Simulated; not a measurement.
# Optical spectrum of SnSeS (model structure), level by level, part 2 of 2

Settings are changed, step by step, from a base run on SnSeS (model structure). The structure is a model built here, which may or may not match a known phase.

DFT, PBE, plane-wave PAW, default files, scalar-relativistic, independent-particle optical response without local fields.

So far. Step 4 (Spin-orbit coupling): The static polarisability goes from 4.54 to 4.57 Å, the least direct gap goes from 1.38 to 1.37 eV, the onset goes from 1.42 to 1.39 eV and the strongest peak goes from 4.71 to 4.65 eV, at 6.8 times the base run's time. Step 5 (Biaxial strain, x +2.0 %, y +2.0 %): The static polarisability goes from 4.54 to 4.67 Å, the least direct gap goes from 1.38 to 1.32 eV, the onset goes from 1.42 to 1.35 eV and the strongest peak goes from 4.71 to 4.64 eV, at about the same cost.

## 6. One more variant

In this try the input is made faulty on purpose, to show what that does.

Contents of input.yaml:

```yaml
crystal:
  lattice:
    - [3.7873471957, 0.0, 0.0]
    - [-1.8936735978, 3.2799388844, 0.0]
    - [0.0, 0.0, 29.6937659311]
  atoms:
    - { symbol: Sn, position: [0.0, 0.0, 0.3226400217] }
    - { symbol: Se, position: [0.3333333333, 0.6666666667, 0.2682488889] }
    - { symbol: S, position: [0.6666666667, 0.3333333333, 0.371723648] }
  periodic: [true, true, false]
kpoints:
  mp_grid: { grid: [8, 8, 1] }
scf:
  occupations: { method: fixed }
  max_iter: 60
hamiltonian:
  xc: pbe
  pseudopotentials: { kind: paw }
output:
  optics:
    e_range: [0, 12]
    de: 0.05
    sigma: 0.15
    nscf_kmesh: { grid: [15, 15, 1] }
    bands: { spectra_wanted_up_to: 12 }
basis:
  ecutwfc: 90
```

Launch:

```bash
> dft run input.yaml --threads 4 --pin off --max-ram 8192MiB --backend cpu --events-out ev --progress --plain --runs-dir out
```

Numbers of over 12 decimals in the logs are rounded to 6 here.

Output:

```text
Warning: basis.ecutwfc = 90 eV is below the records' recommended 420 eV, and the density's cutoff is lower with it unless basis.ecutrho_ratio is high enough to keep the records' density cutoff: compare with a run at a higher cutoff
Warning: basis.ecutrho_ratio 4 (ecutrho = 360 eV, dense FFT grid 12×12×96): the grid does not resolve the core-correction charge of S (measure 2.51 e/Å^2.5), Sn (2.04), Se (0.56); warned from 0.08. The energy and each atom's force then go with where the atoms sit on the grid: [figures from the program's tests cut] If this deck is also warned that a cutoff or its ratio is below what is recommended, mend that before an [...]
Engine: dft, x86_64-unknown-linux-gnu
Pseudopotentials: kind: paw
Pseudopotential: Sn, paw, valence charge 14, recommended cutoff 420 eV (normal), Sn.paw
Pseudopotential: Se, paw, valence charge 16, recommended cutoff 420 eV (normal), Se.paw
Pseudopotential: S, paw, valence charge 6, recommended cutoff 420 eV (normal), S.paw
Functional definition: PBE
  parameter kappa = 0.804
  parameter beta = 0.066725
  exchange = pbe_x(kappa = kappa, mu = beta*pi^2/3)
  correlation = pbe_c(beta = beta)
Crystal: 3 atoms, lattice volume = 368.864 Å³
Basis set: ecut = 90 eV, 675 PW (Γ)
Bands: 22, of which v1, the nominal top of the filled ones, is band 18 counted from 1 (17 counted from 0)
Symmetry: 6 space group operations
Space group: P3m1 (ITA 156), of the structure as read, at distance tolerance 7.2e-5 Å
k-points: 10 of 64 (time reversal used)
Non-local potential: Sn, projectors of the file, l = 0: 2, l = 1: 2, l = 2: 2, l = 3: 2
Non-local potential: Se, projectors of the file, l = 0: 2, l = 1: 2, l = 2: 3, l = 3: 1
Non-local potential: S, projectors of the file, l = 0: 2, l = 1: 2, l = 2: 2
PAW form: soft (Blöchl's): semilocal exchange-correlation on the pseudo side does not see the compensation charge
PAW one-centre angular grid: Sn, 590 points (default); XC on 64 Gauss nodes
PAW one-centre angular grid: Se, 590 points (default); XC on 64 Gauss nodes
PAW one-centre angular grid: S, 110 points (default); XC on 64 Gauss nodes
Initial density: superposition of atomic densities (neutral atoms: chi_scale 0, normalization atom), corrected by the library's trained network
Initial wavefunctions: pseudopotential atomic-orbital guess
Functional: x = pbe(κ = 0.804, μ = 0.219515), c = pbe(β = 0.066725)
SCF iter   1: F=—  HF=-12077.644913 eV  |F-HF|=—  |Δ(HF+E_count)|=         —  Δρ=2.95e-1  dr2=2.49e2  ethr=1.77e-3  ⟨swp⟩=5.5  Hψ=1043  notcnv=0  defer=20
preconditioner: auto → none  [insulator: Δε(μ)=0.000 eV  Ē_g=8.029 eV  n_scr=16 (ndim 8)  ℏωp=9.1 eV  f_vac=0.531  ε∞_Penn≈2.3]
SCF iter   2: F=—  HF=-11936.271190 eV  |F-HF|=—  |Δ(HF+E_count)|=    1.41e2  Δρ=1.01e-1  dr2=6.61e1  ethr=1.77e-3  ⟨swp⟩=8.6  Hψ=1540  notcnv=0  defer=19
SCF iter   3: F=—  HF=-11925.806578 eV  |F-HF|=—  |Δ(HF+E_count)|=    1.05e1  Δρ=9.06e-2  dr2=5.38e1  ethr=1.77e-3  ⟨swp⟩=5.6  Hψ=768  notcnv=0  defer=18
SCF iter   4: F=—  HF=-11915.982653 eV  |F-HF|=—  |Δ(HF+E_count)|=    9.82e0  Δρ=5.02e-2  dr2=6.72e1  ethr=1.77e-3  ⟨swp⟩=5.1  Hψ=796  notcnv=0  defer=14
SCF iter   5: F=—  HF=-11912.814721 eV  |F-HF|=—  |Δ(HF+E_count)|=    3.17e0  Δρ=3.05e-2  dr2=2.82e1  ethr=1.77e-3  ⟨swp⟩=3.9  Hψ=630  notcnv=0  defer=11
SCF iter   6: F=—  HF=-11911.505483 eV  |F-HF|=—  |Δ(HF+E_count)|=    1.31e0  Δρ=1.49e-2  dr2=2.47e0  ethr=1.77e-3  ⟨swp⟩=3.5  Hψ=538  notcnv=0  defer=12
SCF iter   7: F=—  HF=-11911.321434 eV  |F-HF|=—  |Δ(HF+E_count)|=   1.84e-1  Δρ=8.64e-3  dr2=5.27e-1  ethr=1.77e-3  ⟨swp⟩=2.0  Hψ=285  notcnv=0  defer=20
SCF iter   8: F=—  HF=-11911.248418 eV  |F-HF|=—  |Δ(HF+E_count)|=   7.30e-2  Δρ=2.72e-3  dr2=3.25e-2  ethr=1.46e-3  ⟨swp⟩=2.2  Hψ=296  notcnv=0  defer=19
SCF iter   9: F=—  HF=-11911.247961 eV  |F-HF|=—  |Δ(HF+E_count)|=   4.57e-4  Δρ=1.19e-3  dr2=5.91e-3  ethr=9.02e-5  ⟨swp⟩=2.3  Hψ=347  notcnv=0  defer=20
SCF iter  10: F=—  HF=-11911.247283 eV  |F-HF|=—  |Δ(HF+E_count)|=   6.78e-4  Δρ=6.85e-4  dr2=1.81e-3  ethr=1.64e-5  ⟨swp⟩=2.1  Hψ=277  notcnv=0  defer=20
[...]
SCF iter  51: F=—  HF=-11911.247338 eV  |F-HF|=—  |Δ(HF+E_count)|=   2.36e-5  Δρ=5.86e-4  dr2=1.20e-3  ethr=2.83e-6  ⟨swp⟩=1.1  Hψ=221  notcnv=0  defer=2
SCF iter  52: F=—  HF=-11911.247389 eV  |F-HF|=—  |Δ(HF+E_count)|=   5.14e-5  Δρ=1.95e-3  dr2=1.33e-2  ethr=2.83e-6  ⟨swp⟩=1.0  Hψ=220  notcnv=0  defer=2  recentre
SCF iter  53: F=—  HF=-11911.247361 eV  |F-HF|=—  |Δ(HF+E_count)|=   2.84e-5  Δρ=1.95e-3  dr2=1.32e-2  ethr=2.83e-6  ⟨swp⟩=1.1  Hψ=225  notcnv=0  defer=2
SCF iter  54: F=—  HF=-11911.247352 eV  |F-HF|=—  |Δ(HF+E_count)|=   8.50e-6  Δρ=5.92e-4  dr2=1.23e-3  ethr=2.83e-6  ⟨swp⟩=1.1  Hψ=229  notcnv=0  defer=2
SCF iter  55: F=—  HF=-11911.247358 eV  |F-HF|=—  |Δ(HF+E_count)|=   5.95e-6  Δρ=5.96e-4  dr2=1.24e-3  ethr=2.83e-6  ⟨swp⟩=1.1  Hψ=221  notcnv=0  defer=2
SCF iter  56: F=—  HF=-11911.247366 eV  |F-HF|=—  |Δ(HF+E_count)|=   7.82e-6  Δρ=1.94e-3  dr2=1.32e-2  ethr=2.83e-6  ⟨swp⟩=1.1  Hψ=221  notcnv=0  defer=2  recentre
SCF iter  57: F=—  HF=-11911.247380 eV  |F-HF|=—  |Δ(HF+E_count)|=   1.40e-5  Δρ=1.95e-3  dr2=1.32e-2  ethr=2.83e-6  ⟨swp⟩=1.0  Hψ=220  notcnv=0  defer=2
SCF iter  58: F=—  HF=-11911.247325 eV  |F-HF|=—  |Δ(HF+E_count)|=   5.46e-5  Δρ=5.69e-4  dr2=1.13e-3  ethr=2.83e-6  ⟨swp⟩=1.8  Hψ=580  notcnv=0
SCF iter  59: F=—  HF=-11911.247514 eV  |F-HF|=—  |Δ(HF+E_count)|=   1.88e-4  Δρ=1.98e-3  dr2=1.37e-2  ethr=2.83e-6  ⟨swp⟩=1.9  Hψ=929  notcnv=0  recentre
SCF iter  60: F=—  HF=-11911.247557 eV  |F-HF|=—  |Δ(HF+E_count)|=   4.31e-5  Δρ=1.99e-3  dr2=1.38e-2  ethr=2.83e-6  ⟨swp⟩=1.1  Hψ=496  notcnv=0
Error: did not converge after 60 iterations: dr2 = 1.38e-2 (threshold 1.00e-11), under the density mixer `msr1`, which `scf.mixing.algorithm: auto` chose by the deck's other keys (type `scf.mixing.algorithm: msr1` to keep it); at k-index 0, counted from 0 in this SCF's own list of k-points, the highest band that the last eigensolve's fill by count filled, -14.007759 eV, and the lowest that it left empty, -14.007759 e [...]
```

Wall time 0.95 s (4 threads of AMD EPYC 9R45, shared host); peak memory 0.34 GiB.

Reading the cycles: dr2 is the Hartree energy of the density residual (eV), the measure of convergence; HF is the Harris–Foulkes estimate of the energy, which meets the free energy F at convergence.

Residual by cycle:

cycle, log10 residual and a bar from the least value:
```
        1        2.4 ##############################
        6        0.4 ###################
       12       -2.4 ###
       17       -1.9 ######
       22       -3.0 
       28       -1.9 ######
       33       -1.9 ######
       39       -1.9 ######
       44       -2.9 #
       49       -1.9 ######
       55       -2.9 
       60       -1.9 ######
```

The run stopped without converging, so none of its numbers is a property of the system.

After 60 cycles the residual stands at 0.014, against 0.0010 at cycle 31 and a least value of 0.0010. The cap of 60 cycles in the input ended the loop.

The program's message: “Error: did not converge after 60 iterations: dr2 = 1.38e-2 (threshold 1.00e-11), under the density mixer `msr1`, which `scf.mixing.algorithm: auto` chose by the deck's other keys (type `scf.mixing.alg …”

The fault put into the input: a cutoff far too low (basis = {"ecutwfc": 90}).

The cure is to go back to the base run's input.

## 7. Functional LDA

Another local or semilocal functional on the same cell shows how much of the result is the choice of functional.

This step: DFT, LDA, plane-wave PAW, default files, scalar-relativistic, independent-particle optical response without local fields.

Changes to input.yaml since step 6:

```diff
@@ -14,5 +14,4 @@
   occupations: { method: fixed }
-  max_iter: 60
 hamiltonian:
-  xc: pbe
+  xc: lda
   pseudopotentials: { kind: paw }
@@ -25,3 +24 @@
     bands: { spectra_wanted_up_to: 12 }
-basis:
-  ecutwfc: 90
```

Output:

```text
[...]
Crystal: 3 atoms, lattice volume = 368.864 Å³
Basis set: ecut = 420 eV, 7239 PW (Γ)
Bands: 22, of which v1, the nominal top of the filled ones, is band 18 counted from 1 (17 counted from 0)
[...]
k-points: 10 of 64 (time reversal used)
[...]
SCF 1 converged in 12 iterations: F = -12133.169906 eV  dr2 = 4.91e-12
[...]
SCF converged after 12 iterations
Free energy (F): -12133.169906 eV
[...]
Fermi energy:    -6.447177 eV
[...]
(head of the table of spectra)
# eps_inf(xx yy zz) = 3.089934 3.089934 2.351591
# eps_inf_bands = all
# eps_inf_summed_bands(xx yy zz) = 3.068841 3.068841 2.330260
# eps_inf_completed(xx yy zz) = 3.089934 3.089934 2.351591
# k_sum = mesh_cells
# eps2_relative_error = 0.0012
# eps_inf_relative_error = 0.0040
# f_sum_n_eff(xx yy zz) = 16.223607 16.223607 16.165738 of n_electrons = 36.000000
# f_sum_n_eff_momentum_only(xx yy zz) = 16.327475 16.327475 16.255047
# n_bands = 58
# n_bands_set_by = photon_energy
# valid_up_to_ev = 17.268651
# evaluated_top_ev = 67.850000
# all_electron_strengths = true
# band_completion = completed
# lanczos_steps = 7
# wanted_up_to_ev = 12.000000
# change_inside_cells = 0.0003 (estimated)
```

Elapsed: 20 s, on 4 threads; peak memory 1.6 GiB; 74 s of CPU time.

Numbers from this step:

```
static polarisability along x                         : 4.938 Å
onset (0.5 % absorbance, or the direct gap if higher) : 1.276 eV
strongest absorbance peak                             : 4.543 eV
peak absorbance                                       : 22.33 %
least direct gap on the mesh                          : 1.234 eV
bands summed                                          : 58
spectra valid up to                                   : 17.27 eV
program's estimate of the k-sum error in Im epsilon   : 0.12 %
electrons in the f-sum                                : 16.22
```

The absorbance of the free sheet has structure finer than the step of the table below, so its rows give means over 0.25 eV, whole bins alone (the curve runs from 0 to 12 eV). Peaks (eV: height): base run 3.600: 19.6, 4.700: 22.3, 6.400: 16.5, 8.650: 13.6; functional LDA 3.500: 19.7, 4.550: 22.3, 6.300: 16.4, 8.550: 13.6.

The runs together. Table of absorbance of the free sheet by photon energy; means over each step:

```csv
photon energy (eV),base run (%),functional LDA (%)
0.75,0,5.3e-5
1.00,0.00127,0.0286
1.25,0.124,0.436
1.50,0.727,1.30
1.75,1.64,1.96
2.00,2.03,2.08
2.25,2.15,2.58
2.50,3.19,4.46
2.75,4.48,4.58
3.00,4.68,5.75
3.25,7.71,12.7
3.50,17.1,18.9
3.75,16.9,15.0
4.00,13.3,13.6
4.25,13.1,14.3
4.50,16.1,20.7
4.75,21.0,17.7
5.00,16.2,14.4
5.25,14.6,13.9
5.50,13.2,12.3
5.75,12.8,14.1
6.00,15.6,15.5
6.25,15.7,15.9
6.50,15.7,14.3
6.75,11.9,8.70
7.00,7.46,6.42
7.25,6.57,5.94
7.50,5.41,4.67
7.75,5.09,5.15
8.00,6.23,6.51
8.25,7.50,8.69
8.50,11.9,12.9
8.75,12.8,11.9
9.00,10.3,9.18
9.25,8.20,7.84
9.50,7.04,6.81
9.75,6.83,6.54
10.00,6.25,5.93
10.25,5.15,5.07
10.50,4.80,4.60
10.75,4.59,4.54
11.00,5.08,5.08
11.25,5.08,5.00
11.50,5.08,5.22
11.75,5.24,5.02
```

The static polarisability goes from 4.54 to 4.94 Å, the least direct gap goes from 1.38 to 1.23 eV, the onset goes from 1.42 to 1.28 eV and the strongest peak goes from 4.71 to 4.54 eV, at about the same cost.

## 8. Sum at the mesh points, 14×14×1

Without k·p interpolation the sum runs over the mesh points alone, as most programs do it; it is cheaper and noisier.

This step: DFT, PBE, plane-wave PAW, default files, scalar-relativistic, independent-particle optical response without local fields.

Changes to input.yaml since step 7:

```diff
@@ -15,3 +15,3 @@
 hamiltonian:
-  xc: lda
+  xc: pbe
   pseudopotentials: { kind: paw }
@@ -22,3 +22,4 @@
     sigma: 0.15
-    nscf_kmesh: { grid: [15, 15, 1] }
+    nscf_kmesh: { grid: [14, 14, 1] }
+    kdotp_interpolation: "off"
     bands: { spectra_wanted_up_to: 12 }
```

Output:

```text
[...]
Crystal: 3 atoms, lattice volume = 368.864 Å³
Basis set: ecut = 420 eV, 7239 PW (Γ)
Bands: 22, of which v1, the nominal top of the filled ones, is band 18 counted from 1 (17 counted from 0)
[...]
k-points: 10 of 64 (time reversal used)
[...]
SCF 1 converged in 11 iterations: F = -12396.390034 eV  dr2 = 3.77e-12
[...]
SCF converged after 11 iterations
Free energy (F): -12396.390034 eV
[...]
Fermi energy:    -6.249966 eV
[...]
(head of the table of spectra)
# eps_inf(xx yy zz) = 2.925451 2.925451 2.302300
# eps_inf_bands = all
# eps_inf_summed_bands(xx yy zz) = 2.904341 2.904341 2.280960
# eps_inf_completed(xx yy zz) = 2.925451 2.925451 2.302300
# k_sum = mesh_points (output.optics.kdotp_interpolation: off)
# eps_inf_relative_error = 0.0033
# f_sum_n_eff(xx yy zz) = 16.177637 16.177637 16.123621 of n_electrons = 36.000000
# f_sum_n_eff_momentum_only(xx yy zz) = 16.268493 16.268493 16.195725
# n_bands = 58
# n_bands_set_by = photon_energy
# valid_up_to_ev = 17.229669
# evaluated_top_ev = 67.400000
# all_electron_strengths = true
# band_completion = completed
# lanczos_steps = 7
# wanted_up_to_ev = 12.000000
```

Run time: 11 s. Hardware: 4 threads; peak memory 1 GiB.

This step gave:

```
static polarisability along x : 4.550 Å
least direct gap on the mesh  : 1.364 eV
spectra valid up to           : 17.23 eV
electrons in the f-sum        : 16.18
```

The sum runs over mesh points 0.14 Å⁻¹ apart with no interpolation, so peaks are partly noise of the mesh and static values carry its error.

The absorbance of the free sheet has structure finer than the step of the table below, so its rows give means over 0.25 eV, whole bins alone (the curve runs from 0 to 12 eV). Peaks (eV: height): base run 3.600: 19.6, 4.700: 22.3, 6.400: 16.5, 8.650: 13.6; sum at the mesh points, 14×14×1 3.650: 19.6, 4.650: 22.6, 5.950: 18.3, 8.600: 13.4.

The runs together. Table of absorbance of the free sheet by photon energy; means over each step:

```csv
photon energy (eV),base run (%),"sum at the mesh points, 14×14×1 (%)"
0.75,0,0
1.00,0.00127,0.00248
1.25,0.124,0.176
1.50,0.727,0.786
1.75,1.64,1.60
2.00,2.03,1.88
2.25,2.15,2.24
2.50,3.19,3.53
2.75,4.48,3.85
3.00,4.68,5.22
3.25,7.71,7.99
3.50,17.1,16.2
3.75,16.9,17.5
4.00,13.3,13.8
4.25,13.1,12.3
4.50,16.1,16.5
4.75,21.0,19.8
5.00,16.2,18.2
5.25,14.6,14.4
5.50,13.2,10.7
5.75,12.8,13.1
6.00,15.6,17.3
6.25,15.7,15.2
6.50,15.7,15.5
6.75,11.9,11.4
7.00,7.46,7.89
7.25,6.57,6.80
7.50,5.41,5.05
7.75,5.09,5.29
8.00,6.23,6.22
8.25,7.50,7.28
8.50,11.9,12.0
8.75,12.8,13.0
9.00,10.3,10.4
9.25,8.20,7.10
9.50,7.04,8.05
9.75,6.83,7.17
10.00,6.25,5.31
10.25,5.15,5.08
10.50,4.80,5.48
10.75,4.59,4.28
11.00,5.08,5.41
11.25,5.08,4.49
11.50,5.08,5.30
11.75,5.24,5.59
```

The static polarisability goes from 4.54 to 4.55 Å and the least direct gap goes from 1.38 to 1.36 eV, in 54 % of the base run's time.

## 9. Cost and result

Missteps, static runs and runs along another axis are left out of this table.

Times are for 4 threads of AMD EPYC 9R45, shared host. The runs compared:

```csv
no.,run,static polarisability along x (Å),least direct gap on the mesh (eV),time,memory (GiB)
1,spectrum,4.540,1.380,20 s,1.6
2,spin-orbit coupling,4.567,1.366,2.2 min,3.0
3,"biaxial strain, x +2.0 %, y +2.0 %",4.673,1.322,21 s,1.3
4,functional LDA,4.938,1.234,20 s,1.6
5,"sum at the mesh points, 14×14×1 (k not converged)",4.550,1.364,11 s,1.0
```

## 10. Summary of results

```json
{
 "static polarisability along x": "4.54 Å",
 "onset (0.5 % absorbance, or the direct gap if higher)": "1.42 eV",
 "strongest absorbance peak": "4.71 eV",
 "peak absorbance": "22.3 %"
}
```

What this shows: The static polarisability, missteps apart, moves most in “functional LDA” (+9 %) and “biaxial strain, x +2.0 %, y +2.0 %” (+3 %). It changes by under 1 % in “spin-orbit coupling” and “sum at the mesh points, 14×14×1”. In the base run the highest peak of the absorbance is 22.3 % of normally incident light, at 4.71 eV (E ∥ x, up to 12 eV). Across the runs of step 9 the static polarisability along x runs from 4.54 Å (spectrum) to 4.94 Å (functional LDA), while the wall time spans a factor of 13. Excitons and phonon-assisted transitions are missing, and so are local fields; PBE gaps are as a rule too small, which pulls the onset down and the polarisability up. In the base run ε includes the program's bounded estimate of what the bands above those summed add. Spin-orbit coupling is left out of the base run although heavy atoms are present. In the base run the cell is 29.7 Å high, and the in-plane polarisability is (ε − 1) times that height over 4π; a run in another cell uses its own height.

[Logs are printed without paths, hosts, clocks, repeated set-up lines and the standing remarks that a program may print on its own settings, such as how far it seeks lower states.]

[Hosts, paths, dates, database ids (printed as entryN), source tags and the programs' standing remarks are cut or masked in the printed files.]
